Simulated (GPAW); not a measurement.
TlBr (Pm-3m), treated twice.

Symmetry: Pm-3m, No. 221, cubic system. Conventional cell: a = 3.980 Å, b = 3.980 Å, c = 3.980 Å, α = 90.00°, β = 90.00°, γ = 90.00°. Nearest to Tl lie 8 Br at 3.45 Å. Nearest to Br lie 8 Tl at 3.45 Å. Farther neighbours and most contacts between anions are not listed.

```cif
data_structure
_symmetry_space_group_name_H-M 'P 1'
_symmetry_Int_Tables_number 1
_cell_length_a 3.9800
_cell_length_b 3.9800
_cell_length_c 3.9800
_cell_angle_alpha 90.000
_cell_angle_beta 90.000
_cell_angle_gamma 90.000
_cell_volume 63.04
loop_
_atom_site_label
_atom_site_type_symbol
_atom_site_fract_x
_atom_site_fract_y
_atom_site_fract_z
_atom_site_occupancy
Tl1 Tl 0.00000 0.00000 0.00000 1
Br2 Br 0.50000 0.50000 0.50000 1
```

The cell and positions come from the Crystallography Open Database and are kept as given unless a step says otherwise. Spin-orbit coupling is left out unless a run names it.

The first (GPAW, G0W0 on PBE, PAW, 4×4×4 mesh, 331 bands, screening to 175 eV, Godby-Needs plasmon pole) moved the gap on the mesh from 1.81 eV to 2.83 eV.

**Question.** What gap does the second give (GPAW, G0W0 with rALDA vertex on PBE, PAW, 4×4×4 mesh, 154 bands, screening to 105 eV, Godby-Needs plasmon pole)?

2.83 eV, that is +0.01 eV from the first. 

These stock PAW sets were not made for GW; the filled d or f shell of Br lies in the frozen core, which bears on start and correction.

In the G0W0 with rALDA vertex run levels were corrected at 2 k points alone, so a gap called «on the mesh» is the least over those, and an edge elsewhere would be missed.

Wall times in the study that this comes from, which may hold more runs than are used here (GPAW, PBE, TlBr, 2 atoms, k-mesh 4×4×4, cutoff 450 eV), all on 8 MPI ranks of Arm Neoverse V2, shared host:

| run | bands | screening cutoff | frequencies | wall time |
| --- | --- | --- | --- | --- |
| states at fixed density | 341 | – | – | 7.3 s |
| GW | 331 | 175 eV | plasmon pole | 6.6 min |
| GW | 154 | 105 eV | plasmon pole | 51 s |

Each time is that of one step. Some steps read the files of earlier runs, which need not all be listed here.

[Paths, hosts, dates, memory and timing lines, banners, echoed tables and standing remarks are left out of the program output.]

[Logs are printed without paths, hosts, clocks, repeated set-up lines and the standing remarks that a program may print on its own settings, such as how far it seeks lower states.]

[Runs of the session that timed out or met a known fault of the program may be left out.]

[Hosts, paths, dates, database ids (printed as entryN), source tags and the programs' standing remarks are cut or masked in the printed files.]
